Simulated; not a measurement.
# SrAl2Pb2 with W on a Pb site: unfolded bands, part 2 of 2

Wanted: the spectral function A(k,E) of SrAl2Pb2 with W on a Pb site along the parent's path. Spin–orbit coupling is left out of the bands unless a step names it.

DFT, PBEsol, plane-wave PAW, default files, scalar-relativistic.

So far: Starting point; Relaxing the atoms; Effective bands.

## Step 3: Effective bands (continued)

Sums over each group's atoms; left-over states aren't shared out by site. Site centres, by row:

```
group  element  shell  occupied states  centre of occupied part (eV)  centre up to the window's top (eV)
   Pb       Pb     6s            10.21                        -8.758                              -7.111
   Pb       Pb     6p            21.52                        -3.908                              -2.621
   Pb       Pb     5d             69.7                        -17.29                              -17.25
    W        W     6s           0.7337                        -5.254                              -3.358
    W        W     5d            5.882                        -1.996                              -1.033
   Sr       Sr     5s            1.479                        -5.985                              -2.005
   Sr       Sr     4p            23.32                        -17.76                              -17.76
   Sr       Sr     5p           0.5537                        -6.115                              -5.205
   Al       Al     3s            7.533                         -5.85                              -3.238
   Al       Al     3p            16.92                        -4.806                              -2.354
```

Window up to 3.2 eV. Shell moments, by row:

```
element  shell  occupied states an atom  centre of occupied part (eV)  rms width of occupied part (eV)  centre up to the window's top (eV)  rms width up to the window's top (eV)
     Al     3s                   0.9416                         -5.85                            3.608                              -3.238                                  4.646
     Al     3p                    2.116                        -4.806                             3.92                              -2.354                                  4.476
     Pb     6s                    1.459                        -8.758                            3.255                              -7.111                                  4.841
     Pb     6p                    3.074                        -3.908                            2.949                              -2.621                                   3.52
     Pb     5d                    9.958                        -17.29                           0.9111                              -17.25                                  1.278
     Sr     5s                   0.3698                        -5.985                             4.27                              -2.005                                  4.974
     Sr     4p                    5.829                        -17.76                           0.2969                              -17.76                                 0.2969
     Sr     5p                   0.1384                        -6.115                            3.602                              -5.205                                  4.207
      W     6s                   0.7337                        -5.254                            3.526                              -3.358                                  4.345
      W    6p*                   0.4823                         -2.58                            2.614                               1.275                                  2.244
      W     5d                    5.882                        -1.996                            1.998                              -1.033                                  2.313
     Sr    4d*                   0.3989                        -2.202                            2.159                               1.457                                  1.935
```

The broadened DOS, unweighted empty DOS by E, zero at the Fermi level; read off at these points:

```
E (eV)  broadened DOS, unweighted empty DOS (states/eV/cell)
 -0.93                                                8.5e-5
 -0.72                                               0.00386
 -0.62                                                0.0190
 -0.42                                                 0.254
 -0.23                                                  1.56
 -0.12                                                  2.95
 -0.03                                                  4.74
  0.07                                                  6.55
  0.28                                                  8.77
  0.38                                                  8.97
  0.57                                                  8.56
  0.78                                                  8.48
  0.88                                                  8.72
  1.07                                                  9.43
  1.27                                                  10.1
  1.38                                                  10.5
  1.57                                                  11.5
  1.77                                                  12.3
  1.88                                                  12.6
  2.08                                                  13.0
  2.27                                                  13.4
  2.38                                                  13.6
  2.58                                                  13.7
```

Valence density in the ac plane at fractional y = 0.122, through the centre, with atoms of W and Pb and Al within 0.45 Å of it. It is the smooth field of the valence electrons, not physical close to the nuclei.

Ten steps, logarithmic in the rise over the least value, from '0' (0.1 e/Å³) to '9' (6.8 e/Å³), each cell a mean:
```
321124788642112344
211247999742112333
112358998642111111
122358987432110000
123456665432100001
223344444332110011
212333332222111112
001233320012211121
001233210012211221
112222211122111221
222222222211111122
233433321110000112
346654321000000012
578875311000000013
699974210000000124
799863210122110124
677642111333211124
454321012343210123
222110012332100012
111000001221000001
000000011110000000
110000111111000011
210001222221100123
321112355432111244
```
Columns run along a (6.3 Å), rows up along c (9.0 Å). Atoms in or near the plane, at fractional coordinates: W at (0.40, 0.90), Pb at (0.11, 0.37), Al at (0.05, 0.66), Al at (0.48, 0.66).

ELF in the ac plane at fractional y = 0.122, through the centre, with atoms of W and Pb and Al within 0.45 Å of it. It is the smooth field of the valence electrons, not physical close to the nuclei.

Ten even steps from '_' (0.03) to '@' (0.74), each cell a mean:
```
==..::==----##@@@@**----==....++%%%%
....====--##%%++%%##--====....==**==
..==**====%%**==%%++==**++..__......
==####++==%%%%%%**==**##**::______..
##@@@@##==++**++++##@@%%**::____..--
##%%%%%%**====**##%%%%##++--....::++
::..--##@@%%%%##--::::==++--::--====
__..__**@@@@%%--__..__==++----==++::
__....**%%%%++__..__::++++----++++..
__::++******++::__::++++==--==++++::
**####++++**####++++++==--::--==++++
##**++====**####++==--::::::::--++**
++========++++++==::..........::==**
==--....--==++++--..________..--++++
==..____--==++==..__________..--++++
--..__::==++++--__..::--..__..==++==
==----==++++--....==****--__..==++==
========++==..__::**##**::__..==++++
========--..____::++++--____..--====
----::::..______..::..______....::::
________......................______
..______::------::::------::______..
--..__..--==----::::--====::____--==
++::..--==------==----====..__--##%%
```
Columns run along a (6.3 Å), rows up along c (9.0 Å). Atoms in or near the plane, at fractional coordinates: W at (0.40, 0.90), Pb at (0.11, 0.37), Al at (0.05, 0.66), Al at (0.48, 0.66).

Electrostatic potential energy in the ac plane at fractional y = 0.122, through the centre, with atoms of W and Pb and Al within 0.45 Å of it. With pseudopotentials it is smooth inside the atoms' cores, unlike the true potential.

Ten even steps from '_' (-32 eV) to '@' (14 eV), each cell a mean:
```
##%%@@@@@@**::____--##@@@@@@%%##****
%%@@@@@@##::______..##@@@@@@%%######
@@@@@@@@++________--%%@@@@@@@@%%%%%%
@@@@@@%%++______::##@@@@@@@@@@@@@@@@
@@@@@@%%##==--==##%%@@@@@@@@@@@@@@@@
%%##**##%%%%%%####**##%%@@@@@@@@@@@@
++******%%@@%%******++**%%@@@@@@@@##
##%%****%%%%##**####++**%%@@@@@@##++
####****%%%%****####++##@@@@@@%%**++
++++**%%@@%%**++++++**%%@@@@@@%%##++
**##%%%%@@%%##****##%%@@@@@@@@@@%%##
%%%%%%##%%%%%%%%@@@@@@@@@@@@@@@@@@%%
%%**--::--##%%@@@@@@@@@@@@@@@@@@@@@@
++..______++%%@@@@@@@@@@@@@@@@@@@@%%
....::..__**@@@@@@@@@@@@@@@@@@@@@@##
__....__::%%@@@@@@%%%%%%%%@@@@@@@@**
::____--##@@@@@@%%######%%%%@@@@@@**
**++**%%@@@@@@@@%%##**##%%@@@@@@@@%%
%%%%@@@@@@@@@@@@%%####%%%%@@@@@@@@@@
@@@@@@@@@@@@@@@@%%%%%%@@@@@@@@@@@@@@
@@@@@@@@@@@@@@@@@@@@@@@@@@@@@@@@@@@@
%%@@@@@@@@@@@@@@@@@@@@@@@@@@@@@@@@%%
%%%%@@@@@@@@@@@@%%@@@@@@@@@@@@%%%%##
##%%@@@@@@@@%%**++##%%@@@@@@@@%%##**
```
Columns run along a (6.3 Å; values clipped at the 3rd and 97th percentile), rows up along c (9.0 Å). Atoms in or near the plane, at fractional coordinates: W at (0.40, 0.90), Pb at (0.11, 0.37), Al at (0.05, 0.66), Al at (0.48, 0.66).

The spectra weight each projected shell by its atomic cross section (Dirac–Hartree–Slater) and angular factor, for unpolarised light with the analyser at 45° from the beam. Broadening, on top of any smearing of the DOS itself: a Gaussian of 0.45 eV and a Lorentzian of 0.2 eV plus 0.05 times the binding energy (full widths), Fermi edge at 20 K. Curves are cut 10 eV under the photon energy, above any shell that the free atom's threshold puts out of reach, or at the lower edge of the window: 11.2 eV at 21.2 eV, 20 eV at 150 eV, 20 eV at 1486.7 eV, 20 eV at 2150 eV and 20 eV at 5414.7 eV. A star in tables and legends marks shells that hold the states left over by the projection (1.2 % of the filled ones), a stand-in for orbitals that the files don't project on. Dipole terms alone, which is rough above 3 keV; no background, satellites or final-state effects.

How the area divides among the shells (%):

```
 shell  21.2 eV  150 eV  1486.7 eV  2150 eV  5414.7 eV
 Al 3s      1.4     3.6        0.7      0.6        0.5
 Al 3p      2.1     5.7        0.2      0.1        0.0
 Pb 6s      4.4     2.0        1.4      1.6        3.0
 Pb 6p     28.9     3.0        1.8      2.1        3.5
 Pb 5d      0.0    61.2       80.5     81.5       80.7
 Sr 4p      0.0    22.0       12.2     11.2        9.8
  W 5d     56.3     1.3        2.7      2.6        2.2
Sr 4d*      6.6     0.9        0.1      0.1        0.0
```

Cross sections used, in Mb an electron:

```
 shell  21.2 eV  150 eV  1486.7 eV  2150 eV  5414.7 eV
 Al 3s     0.15   0.028     3.5e-4   1.4e-4     1.3e-5
 Al 3p    0.070   0.018     4.0e-5   1.2e-5     4.4e-7
 Pb 6s     0.31   0.010     4.9e-4   2.7e-4     5.5e-5
 Pb 6p     0.99  0.0060     2.8e-4   1.6e-4     3.0e-5
 Pb 5d        -   0.051     0.0037   0.0018     2.0e-4
 Sr 4p        -   0.046     0.0018   7.7e-4     7.3e-5
  W 5d      5.5   0.012     0.0015   6.8e-4     6.4e-5
Sr 4d*      2.5   0.028     2.4e-4   7.3e-5     2.6e-6
```

The largest force component on a free atom is 0.009 eV/Å, so the atoms are at rest for these settings too. At the Fermi level the DOS is 9.68 states/eV a cell, and on the broadened curves Al 3p holds 25 % of the total there.

## Step 4: Other settings: scf.mixing.preconditioner = "none"

This step: DFT, PBEsol, plane-wave PAW, default files, scalar-relativistic; changed: scf.mixing.preconditioner = "none".

Some settings are changed to see whether the read-outs move.

The input, input.yaml:

```yaml
crystal:
  lattice:
    - [-4.46, 4.46, 0.0]
    - [2.23, 6.69, 5.595]
    - [6.69, 2.23, -5.595]
  atoms:
    - { symbol: Pb, position: [0.381386543, 0.618613457, 0.381386543] }
    - { symbol: Pb, position: [0.8558984247, 0.9027910262, 0.6145878755] }
    - { symbol: W, position: [0.399772443, 0.100227557, 0.899772443] }
    - { symbol: Pb, position: [0.8558984247, 0.3854121245, 0.0972089738] }
    - { symbol: Pb, position: [0.6294097769, 0.3705902231, 0.6294097769] }
    - { symbol: Pb, position: [0.1074303731, 0.6294524663, 0.8443132126] }
    - { symbol: Pb, position: [0.6345869467, 0.8654130533, 0.1345869467] }
    - { symbol: Pb, position: [0.1074303731, 0.1556867874, 0.3705475337] }
    - { symbol: Sr, position: [-0.0037419242, 0.0037419242, -0.0037419242] }
    - { symbol: Sr, position: [0.5015643474, 0.245797425, 0.2489261198] }
    - { symbol: Sr, position: [-0.0123603109, 0.5123603109, 0.4876396891] }
    - { symbol: Sr, position: [0.5015643474, 0.7510738802, 0.754202575] }
    - { symbol: Al, position: [0.4768494978, 0.3429435192, 0.8722442205] }
    - { symbol: Al, position: [0.019271619, 0.6220350458, 0.1133144619] }
    - { symbol: Al, position: [0.4720077971, 0.8866855381, 0.3779649542] }
    - { symbol: Al, position: [0.0524512035, 0.1277557795, 0.6570564808] }
    - { symbol: Al, position: [0.0524512035, 0.3429435192, 0.8722442205] }
    - { symbol: Al, position: [0.4720077971, 0.6220350458, 0.1133144619] }
    - { symbol: Al, position: [0.019271619, 0.8866855381, 0.3779649542] }
    - { symbol: Al, position: [0.4768494978, 0.1277557795, 0.6570564808] }
kpoints:
  mp_grid: { grid: [6, 6, 6] }
scf:
  occupations: { method: fermi_dirac, width: 0.05 }
  n_extra_bands: 23
  mixing: { preconditioner: none }
hamiltonian:
  xc: pbesol
  pseudopotentials: { kind: paw }
output:
  forces: true
  stress: true
  eigenstates:
    kpoints:
      - [0.0, 0.0, 0.0]
      - [0.0, 0.16666667, 0.16666667]
      - [0.0, 0.33333333, 0.33333333]
      - [0.0, 0.5, 0.5]
      - [0.0, -0.33333333, -0.33333333]
      - [0.0, -0.16666667, -0.16666667]
      # [... 11 more points ...]
      - [-0.3154275, -0.34228625, -0.02685875]
      - [-0.42057, -0.289715, 0.130855]
    e_range: [-9.0, 4.0]
    unfold: { supercell_matrix: [[1, -1, 0], [2, 1, 2], [0, 1, 2]] }
```

Run with:

```console
$ dft run input.yaml --threads 2 --pin off --max-ram 6144MiB --backend cpu --events-out ev --progress --plain --runs-dir out
```

Run time: 5.6 min. Hardware: 2 threads of Arm Neoverse V1, shared host; peak memory 1.9 GiB; 11 min of CPU time.

A(k,E), total over k along the path and E. Zero: Fermi level.

Values in eV⁻¹, 12 rows by 16 columns, each cell a mean:
```
1.00 1.34 1.81 1.27 1.30 1.64 1.61 1.38 1.08 1.63 1.73 1.00 1.40 2.28 1.54 1.35
0.94 1.27 1.45 0.94 1.09 0.98 1.11 1.63 1.29 1.42 1.06 0.93 1.28 1.81 2.16 1.84
0.99 1.29 1.07 0.93 0.61 0.52 0.51 0.79 1.23 1.19 1.05 1.08 1.38 1.56 2.21 1.71
1.71 1.06 0.63 0.72 0.86 0.73 0.72 1.02 1.57 1.29 1.37 1.81 1.76 1.47 1.29 1.41
1.69 1.29 0.72 0.78 0.59 0.40 0.55 0.79 1.22 1.22 1.45 1.49 1.30 1.92 1.38 1.34
1.14 1.30 0.96 0.64 0.74 0.91 0.85 1.11 1.55 1.46 1.14 1.16 1.27 1.23 1.50 1.31
1.29 0.98 1.61 1.77 1.63 1.80 1.72 1.34 0.78 0.92 1.10 1.52 1.99 1.24 1.10 1.19
0.58 0.86 0.50 0.67 0.81 0.74 0.81 0.58 0.26 0.42 0.83 0.51 0.51 0.75 0.30 0.52
0.64 0.78 0.95 0.34 0.34 0.34 0.34 0.80 0.89 0.93 0.74 0.57 0.21 0.28 0.61 0.25
0.53 0.56 0.91 1.54 1.74 1.67 1.47 0.88 0.72 0.54 0.36 0.45 0.15 0.15 0.43 0.78
0.13 0.19 0.16 0.29 0.21 0.29 0.34 0.28 0.25 0.26 0.30 0.14 0.10 0.07 0.13 0.22
0.19 0.16 0.15 0.14 0.15 0.06 0.03 0.03 0.03 0.03 0.06 0.15 0.02 0.02 0.02 0.02
```
Columns: k along the path (Å⁻¹) from 0 to 3.89 (not evenly spaced); rows upwards: E (eV) from -8.7 to 3.47.

Peaks of A(k,E) at the labelled points: for each region the eleven nearest the zero at most, each over 6 % of that point's highest, and the highest may be left out; weight and spread sum the levels within three half widths or 0.3 eV, so near peaks share levels. Peaks of the spectral function, the first 40 of 66 rows:

```
point  weight on  E (eV)  A (1/eV)  weight near the peak  rms spread of levels (eV)
    Γ      total   -2.36     1.997                 0.817                      0.105
    Γ      total   -1.62     1.619                  0.63                      0.116
    Γ      total    -0.9     3.153                  1.14                      0.067
    Γ      total   -0.52     2.882                 1.292                      0.151
    Γ      total   -0.18     2.684                 0.998                      0.114
    Γ      total    0.36     1.963                 1.355                       0.16
    Γ      total    0.56     2.661                 1.233                      0.108
    Γ      total     1.5     1.598                 0.538                      0.106
    Γ      total    1.86     1.379                 0.422                      0.066
    Γ      total    2.34     1.372                 0.432                      0.082
    Γ      total    2.76     0.787                 0.557                      0.126
    X      total   -2.24     0.763                 0.221                      0.074
    X      total   -1.56     1.762                 0.589                      0.059
    X      total   -1.22     0.593                 0.116                          0
    X      total   -0.76       0.4                 0.182                      0.165
    X      total   -0.32     0.903                 0.359                      0.122
    X      total    0.08     1.925                 0.734                      0.129
    X      total    0.54     0.685                 0.256                      0.105
    X      total    1.14     0.887                 0.259                      0.092
    X      total     1.5     1.116                  0.35                      0.122
    X      total    1.86     2.166                 0.911                        0.1
    X      total    2.04     1.537                 0.911                        0.1
    P      total    -2.3     1.187                 0.429                      0.132
    P      total      -2     2.018                 0.624                      0.055
    P      total   -1.16     0.609                 0.155                          0
    P      total   -0.36     1.197                 0.625                      0.119
    P      total    0.08     0.763                 0.233                      0.066
    P      total    0.54     0.582                  0.14                          0
    P      total    1.16     0.742                 0.277                      0.113
    P      total    1.64     1.066                 0.434                      0.116
    P      total    2.42     2.435                 1.042                      0.096
    P      total     2.6     2.277                 1.727                      0.185
    P      total    2.84     3.045                 1.417                       0.13
    N      total   -1.68     1.927                 1.324                      0.191
    N      total   -1.48     2.431                 1.043                      0.107
    N      total   -1.02      2.02                  0.64                      0.041
    N      total   -0.48      1.44                 0.711                      0.092
    N      total    -0.3     1.986                 0.711                      0.092
    N      total    0.02     2.915                 1.097                      0.086
    N      total    0.18     2.201                 1.389                       0.14
```

Levels are drawn here with a half width of 0.1 eV, so heights of A(k,E) don't compare between steps with other widths.

The free energy moves by 0.0 meV an atom against the base run.

## Step 5: Summary of results

```json
{
  "least gap of the main run, on its meshes and path": "under 0.05 eV or none",
  "weight of the stored levels near the edges (6 eV each way at most) held by levels of under half a state": "73 %, in 31.0 levels a point",
  "strongest listed peak within 13 eV of the zero, at 1486.7 eV": "1.1 eV binding, mostly W 5d",
  "strongest listed peak within 13 eV of the zero, at 21.2 eV": "1.1 eV binding, mostly W 5d",
  "W 5d centre of the filled part": "-2.00 eV (5.9 states an atom)"
}
```

In SrAl2Pb2 with W on a Pb site, 3 % of the unfolded weight of the stored levels near the edges (6 eV each way at most) lies in levels of weight 0.8 or more, which follow one band of the small cell, and 73 % in levels under 0.5 (counting the strongest levels, 40 or so a point); close or degenerate levels can share a band's weight without a visible splitting, and the cell has no clear gap on its mesh. At 21.2 eV the valence spectrum has its highest listed peak within 10.8 eV at 1.1 eV (W 5d). At 1486.7 eV the valence spectrum has its highest listed peaks within 13 eV at 1.1 eV (W 5d), 6.0 eV (mixed, Pb 6p leading) and 10.9 eV (mixed, Pb 5d leading), and the deeper Pb 5d line at 17.4 eV is higher still (without the spin–orbit splitting that a measurement shows). The shell named is the one with most of the intensity, cross sections included, not always the one with most states there. Semilocal functionals put filled localised shells such as Pb 5d too near the top of the filled states. Spin–orbit coupling is left out, which matters for the heavy atoms here. Point labels of the unfolded spectra are those of the small cell's ideal zone; band tables of other cells use their own zones, and a strained cell shifts the points a little. One cell of 20 atoms and one direction of each star were sampled; over many such cells the split levels would merge into broadened bands.

[Logs are printed without paths, hosts, clocks, repeated set-up lines and the standing remarks that a program may print on its own settings, such as how far it seeks lower states.]

[Hosts, paths, dates, database ids (printed as entryN), source tags and the programs' standing remarks are cut or masked in the printed files.]

[Maps of the electrostatic potential energy from the program leave out the sawtooth potential of an applied field or a dipole correction, so their vacuum need not be flat; work functions include it.]
